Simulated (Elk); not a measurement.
An input for Elk 11.2.3 (patched build) (CsHgF3 (Pm-3m)):

```
tasks
  0

xctype
  3

rgkmax
  8.5

gmaxvr
  18.0

lmaxapw
  10

lmaxo
  8

nxlo
  2

lorbcnd
  .true.

autolinengy
  .true.

tshift
  .false.

ngridk
  4 4 4

swidth
  0.0005

maxscl
  80

sppath
  './'

avec
  8.6360483895 0.0000000000 0.0000000000
  0.0000000000 8.6360483895 0.0000000000
  0.0000000000 0.0000000000 8.6360483895

atoms
  3
  'Cs.in'
  1
  0.0000000000 0.0000000000 0.0000000000
  'Hg.in'
  1
  0.5000000000 0.5000000000 0.5000000000
  'F.in'
  3
  0.0000000000 0.5000000000 0.5000000000
  0.5000000000 0.0000000000 0.5000000000
  0.5000000000 0.5000000000 0.0000000000
```

```sh
OMP_NUM_THREADS=4 elk > log
```

How long will it take on 4 threads of Arm Neoverse V2, shared host, and how much memory?

It took 30 s; on shared hardware allow 15 s to 60 s. Peak host memory was 0.46 GiB.

[Paths, hosts, dates, memory and timing lines, banners, echoed tables and standing remarks are left out of the program output.]

[Logs are printed without paths, hosts, clocks, repeated set-up lines and the standing remarks that a program may print on its own settings, such as how far it seeks lower states.]

[Runs of the session that timed out or met a known fault of the program may be left out.]

[Hosts, paths, dates, database ids (printed as entryN), source tags and the programs' standing remarks are cut or masked in the printed files.]
